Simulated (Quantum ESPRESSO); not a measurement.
## Collinear magnetic orders of CaMn2As2 with Quantum ESPRESSO

Aim: find out which collinear order of CaMn2As2 costs least.

Main program and level: Quantum ESPRESSO 7.5; PBE; plane waves with GBRV 1.5 PBE potentials, no spin-orbit coupling.

## (1) Set-up

Symmetry: P-3m1, No. 164, trigonal system. The conventional cell has a = 4.000 Å, b = 4.000 Å, c = 6.996 Å, α = 90.00°, β = 90.00°, γ = 120.00°. Ca has 6 As at 2.99 Å nearest. Nearest to Mn lie 4 As at 2.41 to 2.44 Å. Nearest to As lie 4 Mn at 2.41 to 2.44 Å and 3 Ca at 2.99 Å. Farther neighbours are not listed.

The cell comes from Materials Project 2023-11-01, a database of computed structures, and need not be the stable phase.

## (2) Run 1 (ferro ++)

The signs are those of the starting moments on the seeded atoms, the atoms that are given a moment.

File pw.in:

```
&CONTROL
  calculation = 'scf'
  prefix = 'pwscf'
  outdir = './tmp'
  pseudo_dir = './pseudo'
  disk_io = 'nowf'
  tprnfor = .true.
  tstress = .true.
/
&SYSTEM
  ibrav = 0
  celldm(1) = 8
  nat = 5
  ntyp = 3
  ecutwfc = 40
  ecutrho = 280
  nbnd = 38
  occupations = 'smearing'
  smearing = 'fd'
  degauss = 0.00999582
  nspin = 2
  starting_magnetization(1) = 0
  starting_magnetization(2) = 0.2333
  starting_magnetization(3) = 0
/
&ELECTRONS
  conv_thr = 1d-08
  electron_maxstep = 150
  mixing_beta = 0.3
/
ATOMIC_SPECIES
Ca     40.0780 ca_pbe_v1.uspp.F.UPF
Mn     54.9380 mn_pbe_v1.5.uspp.F.UPF
As     74.9216 as_pbe_v1.uspp.F.UPF
CELL_PARAMETERS alat
   0.9449428353769    0.0000000000000    0.0000000000000
  -0.4724714177002    0.8183445005569    0.0000000000000
   0.0000000000000    0.0000000000000    1.6524556556542
ATOMIC_POSITIONS crystal
Ca      0.0000000000    0.0000000000    0.0000000000
Mn      0.3333333300    0.6666666700    0.6158690000
Mn      0.6666666700    0.3333333300    0.3841310000
As      0.6666666700    0.3333333300    0.7290990000
As      0.3333333300    0.6666666700    0.2709010000
K_POINTS automatic
8 8 4 0 0 0
```

Command:

```bash
> OMP_NUM_THREADS=1 mpirun -n 2 pw.x -nk 2 -in pw.in > pw.out
```

The log of the run:

```text
Program PWSCF v.7.5 starts

     Message from routine setup:
     using ibrav=0 with symmetry is DISCOURAGED, use correct ibrav instead

     K-points division:     npool     =       2
     Subspace diagonalization in iterative solution of the eigenvalue problem:

     G-vector sticks info
     --------------------
     sticks:   dense  smooth     PW     G-vecs:    dense   smooth      PW
     Sum        1099     637    187                51725    22385    3635

     Using Slab Decomposition

     bravais-lattice index     =            0
     lattice parameter (alat)  =       8.0000  a.u.
     unit-cell volume          =     654.2466 (a.u.)^3
     number of atoms/cell      =            5
     number of atomic types    =            3
     number of electrons       =        50.00
     number of Kohn-Sham states=           38
     kinetic-energy cutoff     =      40.0000  Ry
     charge density cutoff     =     280.0000  Ry
     scf convergence threshold =      1.0E-08
     mixing beta               =       0.3000
     number of iterations used =            8  plain     mixing
     Exchange-correlation= SLA  PW   PBE  PBE
                           (   1   4   3   4   0   0   0)

     celldm(1)=   8.000000  celldm(2)=   0.000000  celldm(3)=   0.000000
     celldm(4)=   0.000000  celldm(5)=   0.000000  celldm(6)=   0.000000

     crystal axes: (cart. coord. in units of alat)
               a(1) = (   0.944943   0.000000   0.000000 )
               a(2) = (  -0.472471   0.818345   0.000000 )
               a(3) = (   0.000000   0.000000   1.652456 )

     reciprocal axes: (cart. coord. in units 2 pi/alat)
               b(1) = (  1.058265  0.610990 -0.000000 )
               b(2) = (  0.000000  1.221979  0.000000 )
               b(3) = (  0.000000 -0.000000  0.605160 )

     PseudoPot. # 1 for Ca read from file:
     ca_pbe_v1.uspp.F.UPF
     Pseudo is Ultrasoft + core correction, Zval = 10.0
     Generated by new atomic code, or converted to UPF format
     Using radial grid of  845 points,  6 beta functions with:
                l(1) =   0
                l(2) =   0
                l(3) =   1
                l(4) =   1
                l(5) =   2
                l(6) =   2
     Q(r) pseudized with  8 coefficients,  rinner =    1.500   1.500   1.500
                                                       1.500   1.500

     PseudoPot. # 2 for Mn read from file:
     mn_pbe_v1.5.uspp.F.UPF
     Pseudo is Ultrasoft + core correction, Zval = 15.0
     Generated by new atomic code, or converted to UPF format
     Using radial grid of  859 points,  6 beta functions with:
                l(1) =   0
                l(2) =   0
                l(3) =   1
                l(4) =   1
                l(5) =   2
                l(6) =   2
     Q(r) pseudized with  8 coefficients,  rinner =    0.950   0.950   0.950
                                                       0.950   0.950

     PseudoPot. # 3 for As read from file:
     as_pbe_v1.uspp.F.UPF
     Pseudo is Ultrasoft + core correction, Zval =  5.0
     Generated by new atomic code, or converted to UPF format
     Using radial grid of  875 points,  6 beta functions with:
                l(1) =   0
                l(2) =   0
                l(3) =   1
                l(4) =   1
                l(5) =   2
                l(6) =   2
     Q(r) pseudized with  8 coefficients,  rinner =    1.300   1.300   1.300
                                                       1.300   1.300

     atomic species   valence    mass     pseudopotential
     Ca               10.00    40.07800     Ca( 1.00)
     Mn               15.00    54.93800     Mn( 1.00)
     As                5.00    74.92160     As( 1.00)

     Starting magnetic structure
     atomic species   magnetization
     Ca              0.000
     Mn              0.233
     As              0.000

     12 Sym. Ops., with inversion, found

   Cartesian axes

     site n.     atom                  positions (alat units)
         1        Ca     tau(   1) = (   0.0000000   0.0000000   0.0000000  )
         2        Mn     tau(   2) = (  -0.0000000   0.5455630   1.0176962  )
         3        Mn     tau(   3) = (   0.4724714   0.2727815   0.6347594  )
         4        As     tau(   4) = (   0.4724714   0.2727815   1.2048038  )
         5        As     tau(   5) = (  -0.0000000   0.5455630   0.4476519  )

     number of k points=    35  Fermi-Dirac smearing, width (Ry)=  0.0100
                       cart. coord. in units 2pi/alat
        k(    1) = (   0.0000000   0.0000000   0.0000000), wk =   0.0039062
        k(    2) = (   0.0000000   0.0000000   0.1512900), wk =   0.0078125
        k(    3) = (   0.0000000   0.0000000  -0.3025800), wk =   0.0039062
        k(    4) = (   0.0000000   0.1527474   0.0000000), wk =   0.0234375
        k(    5) = (   0.0000000   0.1527474   0.1512900), wk =   0.0234375
        [... 30 further k-points ...]

     Dense  grid:    51725 G-vectors     FFT dimensions: (  45,  45,  72)

     Smooth grid:    22385 G-vectors     FFT dimensions: (  32,  32,  54)

     Check: negative core charge=   -0.000021
     Generating pointlists ...
     new r_m :   0.2911 (alat units)  2.3289 (a.u.) for type    1
     new r_m :   0.2351 (alat units)  1.8811 (a.u.) for type    2
     new r_m :   0.2351 (alat units)  1.8811 (a.u.) for type    3

     Initial potential from superposition of free atoms

     starting charge      48.9939, renormalised to      50.0000
     Starting wfcs are   44 randomized atomic wfcs

     Self-consistent Calculation

     iteration #  1     ecut=    40.00 Ry     beta= 0.30
     Davidson diagonalization with overlap
     ethr =  1.00E-02,  avg # of iterations =  2.9

     total energy              =    -577.77832710 Ry
     estimated scf accuracy    <       1.22916071 Ry

     total magnetization       =     5.59 Bohr mag/cell
     absolute magnetization    =     5.90 Bohr mag/cell

     iteration #  2     ecut=    40.00 Ry     beta= 0.30
     Davidson diagonalization with overlap
     ethr =  2.46E-03,  avg # of iterations =  2.2

     total energy              =    -577.88274258 Ry
     estimated scf accuracy    <       1.04465096 Ry

     total magnetization       =     5.09 Bohr mag/cell
     absolute magnetization    =     5.80 Bohr mag/cell

     iteration #  3     ecut=    40.00 Ry     beta= 0.30
     Davidson diagonalization with overlap
     ethr =  2.09E-03,  avg # of iterations =  1.2

     total energy              =    -578.03545750 Ry
     estimated scf accuracy    <       0.20727756 Ry

     total magnetization       =     5.86 Bohr mag/cell
     absolute magnetization    =     6.30 Bohr mag/cell

     [... further iterations left out ...]

     iteration # 11     ecut=    40.00 Ry     beta= 0.30
     Davidson diagonalization with overlap
     ethr =  2.45E-09,  avg # of iterations =  4.7

     total energy              =    -578.06410370 Ry
     estimated scf accuracy    <       0.00000064 Ry

     total magnetization       =     5.38 Bohr mag/cell
     absolute magnetization    =     5.97 Bohr mag/cell

     iteration # 12     ecut=    40.00 Ry     beta= 0.30
     Davidson diagonalization with overlap
     ethr =  1.29E-09,  avg # of iterations =  2.0

     total energy              =    -578.06410414 Ry
     estimated scf accuracy    <       0.00000012 Ry

     total magnetization       =     5.38 Bohr mag/cell
     absolute magnetization    =     5.97 Bohr mag/cell

     iteration # 13     ecut=    40.00 Ry     beta= 0.30
     Davidson diagonalization with overlap
     ethr =  2.40E-10,  avg # of iterations =  2.4

     total energy              =    -578.06410424 Ry
     estimated scf accuracy    <       0.00000006 Ry

     total magnetization       =     5.37 Bohr mag/cell
     absolute magnetization    =     5.97 Bohr mag/cell

     iteration # 14     ecut=    40.00 Ry     beta= 0.30
     Davidson diagonalization with overlap
     ethr =  1.29E-10,  avg # of iterations =  2.4

     Magnetic moment per site  (integrated on atomic sphere of radius R)
     atom   1 (R=0.291)  charge=  8.3985  magn=  0.0002
     atom   2 (R=0.235)  charge= 13.0993  magn=  2.5779
     atom   3 (R=0.235)  charge= 13.0993  magn=  2.5779
     atom   4 (R=0.235)  charge=  2.6803  magn= -0.0883
     atom   5 (R=0.235)  charge=  2.6803  magn= -0.0883

     End of self-consistent calculation

     [... lines left out ...]
     the Fermi energy is     9.8962 ev

!    total energy              =    -578.06410434 Ry
     estimated scf accuracy    <          2.3E-09 Ry
     smearing contrib. (-TS)   =      -0.01774466 Ry
     internal energy E=F+TS    =    -578.04635968 Ry

     The total energy is F=E-TS. E is the sum of the following terms:
     one-electron contribution =    -352.80605887 Ry
     hartree contribution      =     193.29900036 Ry
     xc contribution           =    -128.46481148 Ry
     ewald contribution        =    -290.07448969 Ry

     total magnetization       =     5.37 Bohr mag/cell
     absolute magnetization    =     5.97 Bohr mag/cell

     convergence has been achieved in  14 iterations

     Forces acting on atoms (cartesian axes, Ry/au):

     atom    1 type  1   force =     0.00000000   -0.00000000    0.00000000
     atom    2 type  2   force =     0.00000000    0.00000000   -0.00003282
     atom    3 type  2   force =     0.00000000    0.00000000    0.00003282
     atom    4 type  3   force =     0.00000000    0.00000000    0.00378764
     atom    5 type  3   force =     0.00000000    0.00000000   -0.00378764

     Total force =     0.005357     Total SCF correction =     0.000043

     Computing stress (Cartesian axis) and pressure

          total   stress  (Ry/bohr**3)                   (kbar)     P=        4.53
   0.00002423   0.00000000   0.00000000            3.56        0.00        0.00
   0.00000000   0.00002423   0.00000000            0.00        3.56        0.00
   0.00000000   0.00000000   0.00004389            0.00        0.00        6.46

=------------------------------------------------------------------------------=
   JOB DONE.
=------------------------------------------------------------------------------=
```

Wall time 94 s (2 MPI ranks of Arm Neoverse V2, shared host); peak memory 0.44 GiB; 3.1 min of CPU time.

Spin moment in the atom's sphere by atom:

```
atom  spin moment in the atom's sphere (μB)
 Ca1                                   0.00
 Mn2                                   2.58
 Mn3                                   2.58
 As4                                  -0.09
 As5                                  -0.09
```

Read from the output:

- smearing term TS: 0.2414 eV
- pressure: 0.4528 GPa
- magnetization: 5.374 μB
- absolute magnetization: 5.966 μB
- final state: ferromagnetic

Spin density in the ac plane at fractional y = 0.333, with atoms of Mn and As within 0.2 Å of it.

Values in e/Å³, 24 rows by 14 columns, each cell a mean:
```
 0.0  0.0  0.0  0.0  0.0  0.0  0.0  0.0  0.0  0.0  0.0  0.0  0.0  0.0
 0.0  0.0  0.0  0.0  0.0  0.0  0.0  0.0  0.0  0.0  0.0  0.0  0.0  0.0
 0.0  0.0  0.0  0.0  0.0  0.0  0.0  0.0  0.0  0.0  0.0  0.0  0.0  0.0
 0.0  0.0  0.0  0.0  0.0  0.0  0.0  0.0  0.0  0.0  0.0  0.0  0.0  0.0
 0.0  0.0  0.0  0.0  0.0  0.0  0.0  0.0  0.0  0.0  0.0  0.0  0.0  0.0
 0.0  0.0  0.0  0.0  0.0  0.0  0.0  0.0  0.0  0.0  0.0  0.0  0.0  0.0
 0.0  0.0  0.0  0.0  0.0  0.0  0.0  0.0  0.0 -0.1  0.0  0.0  0.0  0.0
 0.0  0.0  0.1  0.0  0.0  0.0  0.0  0.0  0.0  0.0  0.0  0.0  0.0  0.0
 0.0  0.1  0.1  0.1  0.0  0.0  0.0  0.0  0.0  0.0  0.0  0.0  0.0  0.0
 0.0  0.1  0.1  0.1  0.0  0.0  0.0  0.0  0.0  0.0  0.0  0.0  0.0  0.0
 0.0  0.0  0.0  0.0  0.0  0.0  0.0  0.0  0.0  0.1  0.0  0.0  0.0  0.0
 0.0  0.0  0.0  0.0  0.0  0.0  0.0  0.1  0.1  0.2  0.1  0.1  0.0  0.0
 0.0  0.0  0.0  0.0  0.0  0.0  0.1  0.2  0.7  1.2  0.7  0.2  0.1  0.0
 0.0  0.0  0.0  0.0  0.0  0.0  0.2  0.6  1.9  3.1  1.9  0.6  0.2  0.0
 0.0  0.0  0.0  0.0  0.0  0.1  0.3  1.1  3.3  4.0  3.3  1.0  0.2  0.1
 0.0  0.0  0.0  0.0  0.0  0.1  0.2  0.6  1.9  3.0  1.8  0.6  0.2  0.1
 0.0  0.0  0.0  0.0  0.0  0.0  0.1  0.2  0.5  0.8  0.5  0.2  0.1  0.0
 0.0  0.0  0.0  0.0  0.0  0.0  0.0  0.1  0.2  0.2  0.2  0.1  0.0  0.0
 0.0  0.0  0.0  0.0  0.0  0.0  0.0  0.0  0.1  0.1  0.1  0.0  0.0  0.0
 0.0  0.0  0.0  0.0  0.0  0.0  0.0  0.0  0.0  0.0  0.0  0.0  0.0  0.0
 0.0  0.0  0.0  0.0  0.0  0.0  0.0  0.0  0.0  0.0  0.0  0.0  0.0  0.0
 0.0  0.0  0.0  0.0  0.0  0.0  0.0  0.0  0.0  0.0  0.0  0.0  0.0  0.0
 0.0  0.0  0.0  0.0  0.0  0.0  0.0  0.0  0.0  0.0  0.0  0.0  0.0  0.0
 0.0  0.0  0.0  0.0  0.0  0.0  0.0  0.0  0.0  0.0  0.0  0.0  0.0  0.0
```
Columns run along a (4.0 Å), rows up along c (7.0 Å). Atoms in or near the plane, at fractional coordinates: Mn at (0.67, 0.38), As at (0.67, 0.73).

Valence density in the ac plane at fractional y = 0.333, with atoms of Mn and As within 0.2 Å of it. It is the smooth field of the valence electrons, not physical close to the nuclei.

Ten steps, logarithmic in the rise over the least value, from '0' (0 e/Å³) to '9' (17 e/Å³), each cell a mean:
```
00000000000000
00000000111000
00000011222110
00000122232221
10001123212321
10001222242222
11111222353222
11111222121222
11111122333221
11111122222221
10001112222211
00000112333211
10001124676421
11011136999631
11111137999731
11111136999631
11111123565321
11111112232211
11111111111111
11111000000000
01100000000000
00000000000000
00000000000000
00100000000000
```
Columns run along a (4.0 Å), rows up along c (7.0 Å). Atoms in or near the plane, at fractional coordinates: Mn at (0.67, 0.38), As at (0.67, 0.73).

(Continued in part 2 of 2.)

[Logs and program files are shortened in this print: banners, set-up blocks, solver, clock and traceback lines can be left out without a mark of their own.]

[Logs are printed without paths, hosts, clocks, repeated set-up lines and the standing remarks that a program may print on its own settings, such as how far it seeks lower states.]

[Hosts, paths, dates, database ids (printed as entryN), source tags and the programs' standing remarks are cut or masked in the printed files.]

[Where a cell is said to come from a database of computed structures, the database is the Materials Project.]
